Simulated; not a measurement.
**NaF (Fm-3m): H_i (bond centre, by F), q = 0**

How does the lattice of NaF (Fm-3m) respond to H_i (bond centre, by F) at charge 0, and which states lie at the filling edge? The model is a cell of 54 host atoms with 1 H put in.

Method: plane-wave PAW DFT, PBEsol, HSE06 and PBE0 form with 0.526 exact exchange; relaxation and single points of a defect supercell.

## Step 1: Set-up

The cell holds 55 atoms: 27 Na, 27 F and 1 H. Cell: a = 9.816 Å, b = 9.816 Å, c = 9.816 Å, α = 60.0°, β = 60.0°, γ = 60.0°. It derives from NaF (space group Fm-3m). Nearest the centre at fractional (0.417, 0.583, 0.583): H55 at 0.00 Å, F28 at 1.16 Å, Na35 at 1.16 Å, F34 at 2.59 Å, F30 at 2.59 Å, F12 at 2.59 Å, F16 at 2.59 Å, Na29 at 2.59 Å.

Structure file:

```xyz
55
Lattice="0.0000 6.9412 6.9412 6.9412 0.0000 6.9412 6.9412 6.9412 0.0000" Properties=species:S:1:pos:R:3 pbc="T T T"
Na    0.0000    0.0000    0.0000
F     2.3138    2.3138    2.3138
Na    2.3137    2.3137    0.0000
F     4.6275    4.6275    2.3138
Na    4.6275    4.6275    0.0000
F     6.9412    6.9412    2.3138
Na    2.3137    0.0000    2.3137
F     4.6275    2.3138    4.6275
Na    4.6274    2.3137    2.3137
F     6.9412    4.6275    4.6275
Na    6.9412    4.6275    2.3137
F     9.2550    6.9412    4.6275
Na    4.6275    0.0000    4.6275
F     6.9412    2.3138    6.9412
Na    6.9412    2.3137    4.6275
F     9.2550    4.6275    6.9412
Na    9.2550    4.6275    4.6275
F    11.5687    6.9412    6.9412
Na    0.0000    2.3137    2.3137
F     2.3138    4.6275    4.6275
Na    2.3137    4.6274    2.3137
F     4.6275    6.9412    4.6275
Na    4.6275    6.9412    2.3137
F     6.9412    9.2550    4.6275
Na    2.3137    2.3137    4.6274
F     4.6275    4.6275    6.9412
Na    4.6274    4.6274    4.6274
F     6.9412    6.9412    6.9412
Na    6.9412    6.9412    4.6274
F     9.2550    9.2550    6.9412
Na    4.6275    2.3137    6.9412
F     6.9412    4.6275    9.2550
Na    6.9412    4.6274    6.9412
F     9.2550    6.9412    9.2550
Na    9.2550    6.9412    6.9412
F    11.5687    9.2550    9.2550
Na    0.0000    4.6275    4.6275
F     2.3138    6.9412    6.9412
Na    2.3137    6.9412    4.6275
F     4.6275    9.2550    6.9412
Na    4.6275    9.2550    4.6275
F     6.9412   11.5687    6.9412
Na    2.3137    4.6275    6.9412
F     4.6275    6.9412    9.2550
Na    4.6274    6.9412    6.9412
F     6.9412    9.2550    9.2550
Na    6.9412    9.2550    6.9412
F     9.2550   11.5687    9.2550
Na    4.6275    4.6275    9.2550
F     6.9412    6.9412   11.5687
Na    6.9412    6.9412    9.2550
F     9.2550    9.2550   11.5687
Na    9.2550    9.2550    9.2550
F    11.5687   11.5687   11.5687
H     8.0981    6.9412    6.9412
```

Known beforehand: the electronic dielectric constant, 1.90, and the static one, 5.29, computed on the host (DFPT, PBEsol).

The cell's shortest repeat is 9.8 Å.

Spin is on, and the cell's moment is fixed at 1 μB.

## Step 2: Geometry, PBEsol

Random displacements of about 0.05 Å break the site symmetry at the start, so that the relaxation can reach a distorted minimum if there is one. Forces are taken at one point at (¼, ¼, ¼). The electron count is odd, so at least one spin is unpaired; this run locks the moment at 1 μB.

q0_M1.relax/input.yaml reads:

```yaml
crystal:
  lattice:
    - [0.0, 2.31374787, 2.31374787]
    - [2.31374787, 0.0, 2.31374787]
    - [2.31374787, 2.31374787, 0.0]
  atoms:
    - { symbol: Na, position: [0.0, 0.0, 0.0] }
    - { symbol: F, position: [0.5, 0.5, 0.5] }
  supercell: [3, 3, 3]
  defects:
    - { interstitial: { symbol: H, position: [0.416667, 0.583333, 0.583333] } }
basis:
  ecutwfc: 420
  xc_grid: 2
hamiltonian:
  xc: pbesol
kpoints:
  mp_grid: { grid: [1, 1, 1], shift: [0.25, 0.25, 0.25] }
magnetization:
  spin_polarized: true
  initial_magnetization: 1
  spin_locking: { lock_magnetization: hard }
scf:
  occupations: { method: fixed }
  max_iter: 100
output:
  forces: true
  charged_corrections:
    epsilon: 1.9
    static_epsilon: 5.29
    defect_position: [0.416667, 0.583333, 0.583333]
relax:
  f_tol: 0.02
  max_steps: 60
  random_displacement: { amplitude: 0.05, seed: 9228 }
checkpoint:
  write: "../q0_M1.relax.run"
  compress: false
  write_wavefunctions: true
  write_every: 100000
```

Started as:

```console
$ dft run input.yaml --threads 32 --pin off --max-ram 84787MiB --backend cuda --events-out ev --progress --plain --runs-dir out --max-vram 78GiB
```

Numbers of over 12 decimals in the logs are rounded to 6 here.

What it wrote:

```text
[... repeated set-up lines and file paths are left out, and long positions are rounded to six places ...]
Engine: dft, aarch64-unknown-linux-gnu
Pseudopotentials: kind: paw
Pseudopotential: Na, paw, valence charge 9, recommended cutoff 420 eV (normal), Na.paw
Pseudopotential: F, paw, valence charge 7, recommended cutoff 420 eV (normal), F.paw
Pseudopotential: H, paw, valence charge 1, recommended cutoff 420 eV (normal), H.paw
Functional definition: PBEsol
  exchange = pbesol_x
  correlation = pbesol_c
device memory: the entry about to start is reckoned to put 5.1 GiB on a device that reports 167.6 GiB free (of which the cap on the GPU budget leaves the run 78.0 GiB)
GPU FFT provider: cuFFT
GPU libraries: cuBLAS 13.8.1, cuFFT 12.4.0, cuSOLVER 12.3.2
GPU matrix products: emulated (plane waves: as basis.precision tells), large ones in fixed point in workspaces of 1.00 GiB
Crystal: 55 atoms, lattice volume = 668.870 Å³
Basis set: ecut = 420 eV, 13107 PW (Γ), exchange–correlation on 144×144×144 points (8 copies of the dense FFT grid, shifted against one another)
Bands: 272, of which v1, the nominal top of the filled ones, is band 217 counted from 1 (216 counted from 0)
Symmetry: 1 space group operations
k-points: 1
Non-local potential: Na, projectors of the file, l = 0: 3, l = 1: 2, l = 2: 1
Non-local potential: F, projectors of the file, l = 0: 2, l = 1: 2, l = 2: 1
Non-local potential: H, projectors of the file, l = 0: 2, l = 1: 1
PAW form: soft (Blöchl's): semilocal exchange-correlation on the pseudo side does not see the compensation charge
PAW frozen core: Na, regenerated for the run's functional, and the local potential with it (the file was generated under x = pbe(κ = 0.804, μ = 0.219515), c = pbe(β = 0.066725))
PAW frozen core: F, regenerated for the run's functional, and the local potential with it (the file was generated under x = pbe(κ = 0.804, μ = 0.219515), c = pbe(β = 0.066725))
PAW one-centre angular grid: Na, 110 points (default); XC on 64 Gauss nodes
PAW one-centre angular grid: F, 110 points (default); XC on 64 Gauss nodes
PAW one-centre angular grid: H, 110 points (default); XC on 64 Gauss nodes
Initial density: superposition of atomic densities (chi_scale 0.1, normalization cell, long waves kept (reshape's long-wave potential 0.08 eV rms))
Starting moments: Σ|m| = 1 μB on 55 of 55 sites
Initial wavefunctions: pseudopotential atomic-orbital guess
GPU buffer pool allocated for 373248 grid points (all kernels)
GPU transforms: local potential and band sums: pruned to the plane-wave sphere, on 72×72×72
Functional: x = pbesol(κ = 0.804, μ = 0.123457), c = pbesol(β = 0.046)
SCF iter   1: F=—  HF=-61613.141063 eV  |Δ(HF+E_count)|=         —  Δρ=1.05e-1 (↑1.04e-1 ↓1.05e-1)  dr2=2.17e2  dr2_m=2.42e-2  M=1.000 μB ∫|m|=1.000 μB  Hψ=1530
preconditioner: auto → Resta (q_TF=auto, 2.538 Å⁻¹)  ε∞=4.1  [insulator: Δε(μ)=1.574 eV  Ē_g=10.440 eV  n_scr=168 (ndim 8)  ℏωp=18.3 eV  f_vac=0.000  ε∞_Penn≈4.1]
spin=Collinear: Resta preconditioning applied to the charge; magnetization (m = ρ↑ − ρ↓) channel mixes plain (no charge-response kernel on spin).
SCF iter   2: F=—  HF=-61556.324822 eV  |Δ(HF+E_count)|=    5.68e1  Δρ=4.29e-2 (↑4.13e-2 ↓4.29e-2)  dr2=4.22e1  dr2_m=5.21e-2  M=1.000 μB ∫|m|=1.004 μB  Hψ=972
SCF iter   3: F=—  HF=-61542.195194 eV  |Δ(HF+E_count)|=    1.41e1  Δρ=1.76e-2 (↑1.71e-2 ↓1.76e-2)  dr2=8.07e0  dr2_m=5.57e-2  M=1.000 μB ∫|m|=1.013 μB  Hψ=966
SCF iter   4: F=—  HF=-61539.163568 eV  |Δ(HF+E_count)|=    3.03e0  Δρ=4.73e-3 (↑4.63e-3 ↓4.73e-3)  dr2=5.03e-1  dr2_m=1.77e-3  M=1.000 μB ∫|m|=1.024 μB  Hψ=827
SCF iter   5: F=—  HF=-61539.147507 eV  |Δ(HF+E_count)|=   1.61e-2  Δρ=1.64e-3 (↑1.64e-3 ↓1.50e-3)  dr2=4.36e-2  dr2_m=5.29e-4  M=1.000 μB ∫|m|=1.027 μB  Hψ=963
SCF iter   6: F=—  HF=-61539.179718 eV  |Δ(HF+E_count)|=   3.22e-2  Δρ=1.08e-3 (↑1.08e-3 ↓9.94e-4)  dr2=1.77e-2  dr2_m=1.16e-4  M=1.000 μB ∫|m|=1.027 μB  Hψ=829
SCF iter   7: F=—  HF=-61539.181149 eV  |Δ(HF+E_count)|=   1.43e-3  Δρ=1.33e-4 (↑1.24e-4 ↓1.33e-4)  dr2=3.46e-4  dr2_m=2.20e-6  M=1.000 μB ∫|m|=1.028 μB  Hψ=979
SCF iter   8: F=—  HF=-61539.182806 eV  |Δ(HF+E_count)|=   1.66e-3  Δρ=7.46e-5 (↑7.46e-5 ↓6.97e-5)  dr2=9.27e-5  dr2_m=2.73e-7  M=1.000 μB ∫|m|=1.028 μB  Hψ=930
SCF iter   9: F=—  HF=-61539.182812 eV  |Δ(HF+E_count)|=   5.73e-6  Δρ=2.32e-5 (↑2.32e-5 ↓2.00e-5)  dr2=9.44e-6  dr2_m=2.31e-7  M=1.000 μB ∫|m|=1.028 μB  Hψ=1737
SCF iter  10: F=-61539.182815 eV  HF=-61539.182815 eV  |Δ(HF+E_count)|=   2.98e-6  Δρ=6.54e-6 (↑6.54e-6 ↓5.95e-6)  dr2=9.28e-7  dr2_m=4.42e-9  M=1.000 μB ∫|m|=1.028 μB  Hψ=1418
SCF 1 converged in 10 iterations: F = -61539.182815 eV  dr2 = 9.28e-7
  greatest PAW one-centre occupation: 1.014 electrons in one spin orbital (limit 2), on the Na atom at site 34 (counted from 0), in its partial waves of l = 1
relax step   1: F+E_penalty+E_count = -61539.18281475 eV  Δ(F+E_penalty+E_count) = +0.000e0 eV  max|allowed force component| = 1.191e1 eV/Å  Δτ_max = 0.0000 Å  (10 SCF iters, dr2 threshold 1.00e-5 eV, accepted)
[... the SCF cycles and remarks between the steps are left out from here to the last step ...]
relax step   2: F+E_penalty+E_count = -61540.76008612 eV  Δ(F+E_penalty+E_count) = -1.577e0 eV  max|allowed force component| = 8.104e0 eV/Å  Δτ_max = 0.1034 Å  (6 SCF iters, dr2 threshold 1.00e-4 eV, accepted)
relax step   3: F+E_penalty+E_count = -61542.45386788 eV  Δ(F+E_penalty+E_count) = -1.694e0 eV  max|allowed force component| = 2.727e0 eV/Å  Δτ_max = 0.1945 Å  (6 SCF iters, dr2 threshold 1.00e-4 eV, accepted)
relax step   4: F+E_penalty+E_count = -61543.00927212 eV  Δ(F+E_penalty+E_count) = -5.554e-1 eV  max|allowed force component| = 4.026e-1 eV/Å  Δτ_max = 0.1949 Å  (6 SCF iters, dr2 threshold 1.00e-4 eV, accepted)
relax step   5: F+E_penalty+E_count = -61543.11642952 eV  Δ(F+E_penalty+E_count) = -1.072e-1 eV  max|allowed force component| = 1.221e-1 eV/Å  Δτ_max = 0.2000 Å  (6 SCF iters, dr2 threshold 1.01e-5 eV, accepted)
relax step   6: F+E_penalty+E_count = -61543.15764858 eV  Δ(F+E_penalty+E_count) = -4.122e-2 eV  max|allowed force component| = 1.326e-1 eV/Å  Δτ_max = 0.2000 Å  (8 SCF iters, dr2 threshold 9.31e-7 eV, accepted)
relax step   7: F+E_penalty+E_count = -61543.16950815 eV  Δ(F+E_penalty+E_count) = -1.186e-2 eV  max|allowed force component| = 1.174e-1 eV/Å  Δτ_max = 0.0685 Å  (6 SCF iters, dr2 threshold 1.62e-6 eV, accepted)
relax step   8: F+E_penalty+E_count = -61543.21055295 eV  Δ(F+E_penalty+E_count) = -4.104e-2 eV  max|allowed force component| = 1.199e-1 eV/Å  Δτ_max = 0.1960 Å  (6 SCF iters, dr2 threshold 1.08e-5 eV, accepted)
relax step   9: F+E_penalty+E_count = -61543.26154560 eV  Δ(F+E_penalty+E_count) = -5.099e-2 eV  max|allowed force component| = 1.553e-1 eV/Å  Δτ_max = 0.1951 Å  (6 SCF iters, dr2 threshold 1.13e-5 eV, accepted)
relax step  10: F+E_penalty+E_count = -61543.32114998 eV  Δ(F+E_penalty+E_count) = -5.960e-2 eV  max|allowed force component| = 1.098e-1 eV/Å  Δτ_max = 0.1952 Å  (6 SCF iters, dr2 threshold 2.41e-5 eV, accepted)
relax step  11: F+E_penalty+E_count = -61543.37602306 eV  Δ(F+E_penalty+E_count) = -5.487e-2 eV  max|allowed force component| = 1.373e-1 eV/Å  Δτ_max = 0.1951 Å  (7 SCF iters, dr2 threshold 6.03e-6 eV, accepted)
relax step  12: F+E_penalty+E_count = -61543.42523445 eV  Δ(F+E_penalty+E_count) = -4.921e-2 eV  max|allowed force component| = 1.516e-1 eV/Å  Δτ_max = 0.1996 Å  (7 SCF iters, dr2 threshold 9.42e-6 eV, accepted)
relax step  13: F+E_penalty+E_count = -61543.46712363 eV  Δ(F+E_penalty+E_count) = -4.189e-2 eV  max|allowed force component| = 6.572e-2 eV/Å  Δτ_max = 0.2000 Å  (6 SCF iters, dr2 threshold 2.30e-5 eV, accepted)
relax step  14: F+E_penalty+E_count = -61543.47438919 eV  Δ(F+E_penalty+E_count) = -7.266e-3 eV  max|allowed force component| = 5.948e-3 eV/Å  Δτ_max = 0.0878 Å  (8 SCF iters, dr2 threshold 8.12e-7 eV, accepted)
iter 1 solved again at ethr=2.50e-12 eV; its pass at ethr=3.10e-3 eV (dr2=1.08e-8 eV) is discarded
SCF iter   1: F=—  HF=-61543.474389 eV  |Δ(HF+E_count)|=         —  Δρ=8.51e-7 (↑8.13e-7 ↓8.51e-7)  dr2=9.54e-9  dr2_m=1.22e-9  M=1.000 μB ∫|m|=1.035 μB  Hψ=1729
SCF iter   2: F=-61543.474389 eV  HF=-61543.474389 eV  |Δ(HF+E_count)|=  9.09e-10  Δρ=5.42e-7 (↑5.23e-7 ↓5.42e-7)  dr2=4.19e-9  dr2_m=7.29e-10  M=1.000 μB ∫|m|=1.035 μB  Hψ=985
SCF 15 converged in 2 iterations: F = -61543.474389 eV  dr2 = 4.19e-9
relax step  15: F+E_penalty+E_count = -61543.47438919 eV  Δ(F+E_penalty+E_count) = -2.576e-9 eV  max|allowed force component| = 5.944e-3 eV/Å  Δτ_max = 0.0000 Å  (2 SCF iters, accepted)
NSCF: frozen V_eff on 1 k-points
the band table was solved once a step of the walk had ended and its energy, with any forces and stress, was formed, with the checks that follow a solve (2354 applications of the Hamiltonian). They found nothing against the state; [...]
SCF converged after 2 iterations
Magnetization: 1.0000 μB (217.0000 up, 216.0000 down)
Absolute magnetization: 1.0356 μB (∫|ρ↑−ρ↓|, with the PAW one-centre terms)
Spin contamination: 0.0020 ħ² per cell (⟨S²⟩ above its minimum at these occupations)
Per-site moments (μB) at R_I (Å): [(2.2745094792695977e-5, 0.950308), (0.00016947, 0.940422), (2.737634518461751e-5, 0.950472), [... 6 left out ...]
Free energy (F): -61543.474389 eV
Harris-Foulkes:  -61543.474389 eV  (|F-HF|=2.54e-9)
Internal energy: -61543.474389 eV  (E = F + TS)
E sigma→0 (E₀):  -61543.474389 eV
Fermi energy:    3.617823 (↑ 3.617823, ↓ 0.977632) eV
--- Per-component energies (eV) ---
  E_band       = -6265.188230
  E_kinetic    = 8884.441727
  E_local      = -45569.063153  (includes V_loc(G=0)·N_el)
  E_nonlocal   = 5127.456101
  E_hartree    = 16122.067955
  E_xc         = -3197.827310
  E_vxc        = -4128.523433  (∫ρ·V_xc dr)
  E_paw        = -12069.938669  (= ΣΔE_a)
  E_vpaw       = -2823.690827  (= ΣTr[D̂ρ^β])
  E_aug_tail   = 0.052397  (compensation charges beyond the density's cutoff)
  E_ewald      = -30843.286120
  E_core_change = 2.622683  (= ΣΔE_core)
  E_smearing   = -0.000000  (= −TS)
  E_closure    = -0.000000  (closes the sum)
  Σ components = -61543.474389   (vs F -61543.474389, Δ=0.00e0)
--- Forces (eV/Å), atoms counted from 1 ---
  atom   1  Na    -0.00027876    -0.00044875     0.00045212
  atom   2  F      0.00010616     0.00011485    -0.00004903
  [... 4 atoms left out ...]
  [... 49 more lines of this table ...]
  max |Σ_I F_I| component: 1.12e-5 eV/Å
--- Band table (eV) ---
  k-point 0 ↑: bands = ["-45.8050", "-45.8027", "-45.8019", "-45.7977", "-45.7586", "-45.7544", "-45.7541", "-45.7539", "-45.7516", [... rest cut ...]
  k-point 0 ↓: bands = ["-45.7992", "-45.7970", "-45.7962", "-45.7921", "-45.7586", "-45.7544", "-45.7541", "-45.7538", "-45.7516", [... rest cut ...]
--- Relaxed structure (15 steps of the walk, 15 accepted, 0 SCFs on fresh bases) ---
  F+E_penalty+E_count = -61543.47438919 eV   max|allowed force component| = 5.944e-3 eV/Å
  atoms:
    - { symbol: Na, position: [0.000176, 0.002322, -0.002619] }
    - { symbol: F, position: [0.166320, 0.168487, 0.164678] }
    [... 4 atoms left out ...]
  [... 49 more lines of this table ...]
```

The job ended after 9.2 s (1 × NVIDIA GB200 with 32 threads of Arm Neoverse V2, shared host; peak memory 1.6 GiB).

Relaxation path:

| step | energy less that of the first step (eV) | largest force component (eV/Å) |
| --- | --- | --- |
| 1 | 0.0000 | 11.9113 |
| 2 | -1.5773 | 8.1042 |
| 3 | -3.2711 | 2.7274 |
| 4 | -3.8265 | 0.4026 |
| 5 | -3.9336 | 0.1221 |
| 6 | -3.9748 | 0.1326 |
| 7 | -3.9867 | 0.1174 |
| 8 | -4.0277 | 0.1199 |
| 9 | -4.0787 | 0.1553 |
| 10 | -4.1383 | 0.1098 |
| 11 | -4.1932 | 0.1373 |
| 12 | -4.2424 | 0.1516 |
| 13 | -4.2843 | 0.0657 |
| 14 | -4.2916 | 0.0059 |
| 15 | -4.2916 | 0.0059 |

The atoms that moved most (Å, from the sites as typed, ahead of the random displacement, the mean shift of all atoms taken out):

```csv
atom,dx,dy,dz,length
H55,-0.008,1.127,-1.129,1.596
F28,-0.055,-0.076,0.077,0.122
Na35,0.050,-0.070,0.071,0.111
F12,0.054,-0.076,-0.034,0.099
F30,0.054,0.033,0.076,0.099
Na29,-0.050,-0.071,-0.031,0.092
Na47,-0.049,0.030,0.070,0.091
F24,-0.055,0.033,-0.034,0.072
```

The largest force component ends at 0.0059 eV/Å, within the tolerance of 0.02 eV/Å. The energy fell by 4.29 eV, counted from the randomly displaced start.

Neighbours of H55 at the end:

```csv
atom,distance (Å)
Na29,2.085
Na35,2.086
Na47,2.086
F28,2.087
Na25,2.094
F12,2.102
F24,2.102
F30,2.104
```

(Continued in part 2 of 2.)

[Logs are printed without paths, hosts, clocks, repeated set-up lines and the standing remarks that a program may print on its own settings, such as how far it seeks lower states.]

[Hosts, paths, dates, database ids (printed as entryN), source tags and the programs' standing remarks are cut or masked in the printed files.]

[A defect's name tells the site on which it was built; relaxed atoms can leave that site.]

[For some hosts the program warned that the k-mesh of the response run may be too coarse for force constants and the static dielectric constant; such warnings are not shown here.]
